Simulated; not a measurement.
# V_Mg in Li6MgBr8 (Fm-3m), charge +1, part 2 of 2

How does the lattice of Li6MgBr8 (Fm-3m) respond to V_Mg at charge +1, and which states lie at the filling edge? The model is a cell of 60 host atoms with 1 Mg taken out.

Plane-wave PAW DFT, PBEsol; relaxation and single points of a defect supercell at fixed charge in a uniform background.

So far: The structure; Relaxation, PBEsol.

## Step 3: Single point on the relaxed structure

Level of this step: plane-wave PAW DFT, PBEsol; single point of a charged defect supercell on the structure relaxed with PBEsol.

Defect states can disperse in a cell of this size, so the energy is taken again at a 2×2×2 shifted mesh, on the relaxed structure. This run also reports how far each state near the gap is spread, and the spin density at the nuclei.

The sampling is now a 2×2×2 shifted mesh.

The input, qp1_M1.point/input.yaml:

```yaml
crystal:
  checkpoint: "../qp1_M1.relax.run"
  host: checkpoint
total_charge: 1
basis:
  ecutwfc: 420
  xc_grid: 2
hamiltonian:
  xc: pbesol
kpoints:
  mp_grid: { grid: [2, 2, 2], shift: [0.5, 0.5, 0.5] }
magnetization:
  spin_polarized: true
  initial_magnetization: 1
  spin_locking: { lock_magnetization: hard }
scf:
  occupations: { method: fermi_dirac, width: 0.01 }
  max_iter: 60
output:
  forces: true
  eigenvalues: true
  charged_corrections:
    epsilon: 3.52
    static_epsilon: 11.03
    defect_position: [0.5, 0.0, 0.5]
  eigenstates: { localisation: true }
  populations: true
  efg: {}
  band_densities: [{ bands: [v1, v1] }, { bands: [c1, c1] }]
  write_density: true
  write_potential: true
  volumetric_format: npy
checkpoint:
  read: "../qp1_M1.relax.run"
  write: "../qp1_M1.point.run"
  compress: false
  write_wavefunctions: false
  write_every: 100000
```

Command:

```sh
> dft run input.yaml --threads 4 --pin off --max-ram 7536MiB --backend cpu --events-out ev --progress --plain --runs-dir out
```

Numbers of over 12 decimals in the logs are rounded to 6 here.

Log:

```text
[...]
crystal.checkpoint: the structure is that of <dir>, a `relax` run, at its step 8: its result, under pbesol at a charge of 1 e; 59 atoms read, 0 with a starting moment; crystal.structure_sha256 for this input is
[...]
Crystal: 59 atoms, lattice volume = 1276.281 Å³
Basis set: ecut = 420 eV, 24885 PW (Γ), exchange–correlation on 150×150×150 points (8 copies of the dense FFT grid, shifted against one another)
Bands: 222, of which v1, the nominal top of the filled ones, is band 163 counted from 1 (162 counted from 0)
Symmetry: 1 space group operations
[...]
k-points: 4 of 8 (time reversal used)
[...]
Starting moments: Σ|m| = 1 μB on 59 of 59 sites; this step starts from the density that it was given
[...]
SCF iter   9: F=-98263.760321 eV  HF=-98263.760321 eV  |F-HF|=1.43e-9  |Δ(HF+E_count)|=   1.35e-8  Δρ=2.58e-7 (↑2.58e-7 ↓1.18e-7)  dr2=2.95e-9  dr2_m=2.04e-10  M=1.000 μB ∫|m|=2.657 μB  ethr=3.15e-12  ⟨swp⟩=7.0  Hψ=8601  notcnv=0
SCF 1 converged in 9 iterations: F = -98263.760321 eV  dr2 = 2.95e-9
[...]
SCF converged after 9 iterations
Stability checked in part: among states of this total moment the steps that led to this state did not find it unstable. No probe was made; neither looks for a lower state of another moment (fixed_total_moment; see scf.lower_state_search)
Magnetization: 1.0000 μB (163.0000 up, 162.0000 down)
Absolute magnetization: 2.6158 μB (∫|ρ↑−ρ↓|, with the PAW one-centre terms)
[...]
Per-site moments (μB) at R_I (Å): [(-0.000365508, 1.094480), (0.000101432, 1.112502), (-0.000365058, 1.094362), [... 56 left out ...]
Free energy (F): -98263.760321 eV
[...]
Internal energy: -98263.758398 eV  (E = F + TS)
E sigma→0 (E₀):  -98263.759359 eV
Entropy (-TS):   -0.001923 eV (-0.033 meV/atom)
Fermi energy:    2.293989 (↑ 2.293962, ↓ 2.421850) eV
[...]
--- Forces (eV/Å), atoms counted from 1 ---
  atom   1  Li     0.00087709     0.01043901     0.00557257
  atom   2  Li     0.00694496    -0.00326786     0.00633661
  [... 10 atoms left out ...]
  atom  13  Li    -0.00373962     0.00057071    -0.00422153
  [... 1 atom left out ...]
  atom  15  Li     0.00334085    -0.00116015     0.00328032
  [... 5 atoms left out ...]
  atom  21  Li    -0.00185517    -0.00522491     0.00179501
  [... 2 atoms left out ...]
  atom  24  Li     0.00218220     0.00457282    -0.00396063
  [... 13 atoms left out ...]
  atom  38  Br    -0.00878714    -0.01908017     0.01892943
  [... 1 atom left out ...]
  atom  40  Br    -0.00140532    -0.00568407    -0.00522776
  [... 5 atoms left out ...]
  atom  46  Br     0.00354178     0.00392164     0.00699035
  [... 3 atoms left out ...]
  atom  50  Br     0.00836248    -0.01908541     0.01947505
  [... 3 atoms left out ...]
  atom  54  Br    -0.00920512     0.02336277    -0.01675597
  [... 4 atoms left out ...]
  atom  59  Br     0.00764668     0.01647211    -0.02231799
  max |Σ_I F_I| component: 2.10e-5 eV/Å
--- PAW observables at the nuclei: V_zz in 10²¹ V/m², potentials from the cell's mean, atoms counted from 1 ---
  [... 24 lines on atoms farther from the defect left out ...]
  atom  13  Li V_zz =    +0.021118   η = 0.3587   by run symmetry: allowed
            electrostatic potential = -165.767476 V   contact ρ = 92.806775 e/Å³   contact ρ_s (e/Å³): all electrons +0.000278, valence +0.000309
  [... 2 lines on atoms farther from the defect left out ...]
  atom  15  Li V_zz =    +0.021454   η = 0.3675   by run symmetry: allowed
[...]
atom  21  Li V_zz =    +0.021151   η = 0.3655   by run symmetry: allowed
[...]
atom  24  Li V_zz =    +0.021184   η = 0.3569   by run symmetry: allowed
[...]
atom  38  Br V_zz =   +40.867566   η = 0.2874   by run symmetry: allowed
[...]
atom  40  Br V_zz =   +12.202882   η = 0.0263   by run symmetry: allowed
[...]
atom  46  Br V_zz =   +12.114223   η = 0.0234   by run symmetry: allowed
[...]
atom  50  Br V_zz =   +40.867927   η = 0.2857   by run symmetry: allowed
[...]
atom  54  Br V_zz =   +40.865977   η = 0.2871   by run symmetry: allowed
[...]
atom  59  Br V_zz =   +40.868015   η = 0.2885   by run symmetry: allowed
[...]
--- Charged-cell corrections in eV (Makov–Payne, q = +1.000 e, ε = 3.520 of the electrons, 11.030 with the ions) ---
[...]
E_corr1          = +0.535018  (monopole, q²α_M/2εL)
  F Makov-Payne    = n/a  (the rows are of the electrons' constant alone; dft place-levels tells what screens the charge)
[...]
--- Band table (eV; the first three rows and the last of 8) ---
[...]
[... further k-points left out ...]
--- Löwdin populations: 59 sites ---
  site symbol       q [e]    m [muB]
     0     Li      2.3925     0.0002
     1     Li      2.3935     0.0001
  [... 10 atoms left out ...]
    12     Li      2.3920     0.0002
  [... 1 atom left out ...]
    14     Li      2.3920     0.0002
  [... 5 atoms left out ...]
    20     Li      2.3920     0.0002
  [... 2 atoms left out ...]
    23     Li      2.3920     0.0002
  [... 13 atoms left out ...]
    37     Br      7.2374     0.4019
  [... 1 atom left out ...]
    39     Br      7.3981    -0.2376
  [... 5 atoms left out ...]
    45     Br      7.3986    -0.2368
  [... 3 atoms left out ...]
    49     Br      7.2377     0.4022
  [... 3 atoms left out ...]
    53     Br      7.2378     0.4020
  [... 4 atoms left out ...]
    58     Br      7.2375     0.4016
  spilling = 0.006874 (of n_electrons = 325.000000)
--- Band densities, each state counted as filled ---
  window                                       electrons  max residual (eV)  cut levels
  bands: [v1, v1]                    1.000000 + 1.000000             2.0e-4           0
  bands: [c1, c1]                    1.000000 + 1.000000             2.0e-4           0
```

It took 1.9 min on 4 threads of Intel Xeon 6975P-C (Granite Rapids), shared host; peak memory 5.5 GiB; 7 min of CPU time.

The column dr2 measures how far the density is from self-consistency, as an energy; F and HF (Harris–Foulkes) agree once it is small.

Under PBEsol at a 2×2×2 shifted mesh the largest force component on this structure is 0.02 eV/Å.

From eigenstates.tsv, first k-point; energies on the run's zero. The participation number counts the atoms that a state is spread over, of 59; bands count from 0.

```csv
spin,band,energy (eV),occupation,participation,largest share on,share
down,156,1.988,1.00,30.2,Br36,0.05
down,157,1.995,1.00,26.5,Br40,0.09
down,158,2.100,1.00,30.7,Br31,0.06
down,159,2.106,1.00,30.9,Br30,0.06
down,160,2.133,1.00,20.0,Br46,0.12
down,161,2.210,1.00,22.5,Br46,0.11
down,162,2.668,0.00,6.8,Br38,0.19
down,163,2.716,0.00,5.4,Br38,0.22
down,164,7.568,0.00,32.4,Mg27,0.09
down,165,8.002,0.00,55.8,Li11,0.03
down,166,8.157,0.00,42.4,Mg27,0.08
up,157,2.022,1.00,21.5,Br50,0.09
up,158,2.048,1.00,25.8,Br30,0.06
up,159,2.101,1.00,30.8,Br40,0.05
up,160,2.165,1.00,18.2,Br54,0.10
up,161,2.231,1.00,25.0,Br50,0.08
up,162,2.256,0.98,7.4,Br46,0.25
up,163,2.333,0.02,8.0,Br40,0.24
up,164,7.557,0.00,32.8,Mg27,0.09
up,165,7.990,0.00,55.3,Li11,0.03
up,166,8.154,0.00,41.9,Mg27,0.08
up,167,8.361,0.00,17.1,Mg27,0.17
```

Under PBEsol at the first k-point of a 2×2×2 shifted mesh, the highest filled state is spin up, spread over 7 of 59 atoms, and the lowest empty one, 0.08 eV above it, is spin up, spread over 8 of 59 atoms.

Löwdin populations of the atoms near the centre, and their excess over far atoms of the same element, which can also hold differences between inequivalent host sites (the log counts sites from 0):

```csv
atom,distance from the centre (Å),electrons,excess
Br59,2.36,7.237,-0.298
Br38,2.36,7.237,-0.298
Br54,2.36,7.238,-0.298
Br50,2.37,7.238,-0.298
Br46,2.89,7.399,-0.137
Br40,2.89,7.398,-0.138
Li15,3.80,2.392,-0.001
Li24,3.80,2.392,-0.001
```

The largest moments in the atoms' spheres: Br54 0.29, Br50 0.29, Br59 0.29, Br38 0.29, Br40 -0.17, Br46 -0.17 μB.

Spin density in the ac plane at fractional y = 0.000, through the centre, with atoms of Li and Mg and Br within 0.45 Å of it.

Ten even steps from '_' (-0.11 e/Å³) to '@' (0.18 e/Å³), each cell a mean:
```
------------------------------------------------------------
------------------------------------------------------------
----------------------------======--------------------------
------------------------============------------------------
------------------------==++####**====----------------------
------------------------==++%%@@##==------------------------
----------------------------====----------------------------
--------------------------==++++====------------------------
------------------------====++**++==------------------------
--------------------------==========------------------------
--------::::----::::--------------------::::----::::--------
--------..__::--____::------------------..__::--____::------
--------::__::--....::------------------::__::--....::------
----------::------::--------====----------::------::--------
------------------------====++++====------------------------
------------------------====****++==------------------------
------------------------------------------------------------
--------------------------==**##++--------------------------
------------------------==**%%@@##====----------------------
------------------------==++****++====----------------------
--------------------------==========------------------------
------------------------------------------------------------
------------------------------------------------------------
------------------------------------------------------------
```
Columns run along a (10.8 Å), rows up along c (10.8 Å). Atoms in or near the plane, at fractional coordinates: Li at (0.25, 0.26), Li at (0.75, 0.74), Li at (0.25, 0.74), Li at (0.75, 0.26), Mg at (0.00, 0.00), Br at (0.23, 0.50), Br at (0.75, 0.00), Br at (0.25, 0.00), Br at (0.77, 0.50), Br at (0.00, 0.76), Br at (0.50, 0.28), Br at (0.00, 0.24), Br at (0.50, 0.72).

Electrostatic potential energy in the ac plane at fractional y = 0.000, through the centre, with atoms of Li and Mg and Br within 0.45 Å of it. With pseudopotentials it is smooth inside the atoms' cores, unlike the true potential.

Ten even steps from '0' (-72 eV) to '9' (9 eV), each cell a mean:
```
148997101489999999997200489862
788999756899999999999755899987
999999999999999999999999999999
789999999999999999999999999998
147999878999998789999878999962
016998655899962248998755799830
027998656899840016999755799851
679999888999962137999888999987
999999999999987789999999999999
999999889999999999999988999999
999996324899999999999632489999
999983001699999999998300169999
999984002699999999998400279999
999998657999999999999865799999
999999999999999999999999999999
899999999999975468999999999999
358999877899840027999877899974
016998645899840027998645799830
016999766899975468999766899840
468999989999999999999988999975
899999999999999999999999999999
889999888999999999999988999998
468998423699999999998523699975
037996000389999999996100289861
```
Columns run along a (10.8 Å; values clipped at the 3rd and 97th percentile), rows up along c (10.8 Å). Atoms in or near the plane, at fractional coordinates: Li at (0.25, 0.26), Li at (0.75, 0.74), Li at (0.25, 0.74), Li at (0.75, 0.26), Mg at (0.00, 0.00), Br at (0.23, 0.50), Br at (0.75, 0.00), Br at (0.25, 0.00), Br at (0.77, 0.50), Br at (0.00, 0.76), Br at (0.50, 0.28), Br at (0.00, 0.24), Br at (0.50, 0.72).

Valence density in the ac plane at fractional y = 0.000, through the centre, with atoms of Li and Mg and Br within 0.45 Å of it. It is the smooth field of the valence electrons, not physical close to the nuclei.

Values in units of 1e0 e/Å³, 13 rows by 16 columns, each cell a mean:
```
5.0 0.2 0.4 0.9 0.9 0.5 0.1 0.0 0.0 0.0 0.3 0.9 0.9 0.6 0.2 2.7
0.3 0.1 0.1 0.2 0.2 0.1 0.0 0.0 0.1 0.0 0.1 0.2 0.3 0.1 0.1 0.3
0.9 0.6 0.1 0.6 0.9 0.0 0.2 0.5 0.6 0.3 0.1 0.4 1.0 0.1 0.4 0.9
0.8 0.6 0.1 1.7 2.7 0.1 0.4 1.0 0.9 0.7 0.1 1.3 3.1 0.1 0.4 0.9
0.3 0.1 0.1 0.1 0.1 0.1 0.2 0.7 0.8 0.3 0.1 0.1 0.2 0.1 0.1 0.3
0.0 0.1 0.4 0.8 0.8 0.2 0.1 0.1 0.1 0.0 0.1 0.6 0.9 0.5 0.1 0.0
0.0 0.1 0.6 0.7 0.9 0.4 0.0 0.0 0.0 0.0 0.2 0.9 0.6 0.9 0.1 0.0
0.0 0.0 0.2 0.7 0.6 0.2 0.1 0.1 0.1 0.1 0.1 0.5 0.7 0.4 0.1 0.0
0.5 0.2 0.1 0.1 0.1 0.1 0.3 0.9 0.9 0.4 0.1 0.1 0.2 0.1 0.1 0.5
0.7 0.7 0.1 2.2 3.2 0.1 0.4 1.0 0.9 0.6 0.1 1.7 3.6 0.1 0.5 0.9
0.9 0.4 0.1 0.2 0.3 0.0 0.1 0.4 0.4 0.2 0.0 0.2 0.3 0.1 0.3 0.8
0.2 0.1 0.1 0.4 0.4 0.1 0.0 0.0 0.0 0.0 0.1 0.3 0.4 0.2 0.1 0.2
9.5 0.3 0.5 0.9 0.8 0.6 0.1 0.0 0.0 0.0 0.3 0.9 0.8 0.7 0.2 5.1
```
Columns run along a (10.8 Å), rows up along c (10.8 Å). Atoms in or near the plane, at fractional coordinates: Li at (0.25, 0.26), Li at (0.75, 0.74), Li at (0.25, 0.74), Li at (0.75, 0.26), Mg at (0.00, 0.00), Br at (0.23, 0.50), Br at (0.75, 0.00), Br at (0.25, 0.00), Br at (0.77, 0.50), Br at (0.00, 0.76), Br at (0.50, 0.28), Br at (0.00, 0.24), Br at (0.50, 0.72).

From the caveats of place-levels on the PBEsol run of this state at a 2×2×2 shifted mesh, each cut to its opening words:

- charge +1 (1 μB): it parts from the run at its places by a charge that spreads by about 3.1 Å along one vector (1.9 Å or more is wide), by its potential at epsilon 3.52, taken [...]
- charge +1 (1 μB): its displacements don't fall off away from the defect: farther atoms stand 0.041 Å off the host's places

## Step 4: Summary of results

| Item | Value |
| --- | --- |
| charge | +1 |
| total moment | 1.00 μB, locked in the input |
| energy gained in the first finished relaxation of this state as set up | 0.32 eV, from the randomly displaced start |
| largest displacement from the ideal sites | 0.39 Å |
| atoms nearest to the centre | Br 2.36, Br 2.36, Br 2.36, Br 2.37, Br 2.89, Br 2.89 Å |
| highest filled state at the first k-point | spin up, spread over 7 of 59 atoms |
| lowest empty state at the first k-point | 0.08 eV above it, spin up, spread over 8 of 59 atoms |
| largest moment in an atom's sphere | 0.29 μB on Br54; 3 others come within a tenth of that |

At charge +1 the cell relaxes by 0.32 eV from its start (a figure that depends in part on that start) in its first finished relaxation; after the last one (PBEsol) atoms stand up to 0.39 Å from the ideal sites; at the first k-point the highest filled state is spread over 7 of 59 atoms and the lowest empty one lies 0.08 eV above it. place-levels (PBEsol) holds charge +1 at 3 μB (lowest) and 1 μB (0.04 eV over the lowest), and puts (+1/0) at 0.01 eV above the valence top, with a gap of 4.68 eV. The energy fell by 0.316 eV from the randomly displaced start; against the sites as typed, Br59 ends farthest off, by 0.39 Å, once the mean shift is taken out. Limits: PBEsol makes the gap too small and tends to spread out bound carriers.

[Logs are printed without paths, hosts, clocks, repeated set-up lines and the standing remarks that a program may print on its own settings, such as how far it seeks lower states.]

[Hosts, paths, dates, database ids (printed as entryN), source tags and the programs' standing remarks are cut or masked in the printed files.]

[A defect's name tells the site on which it was built; relaxed atoms can leave that site.]

[For some hosts the program warned that the k-mesh of the response run may be too coarse for force constants and the static dielectric constant; such warnings are not shown here.]
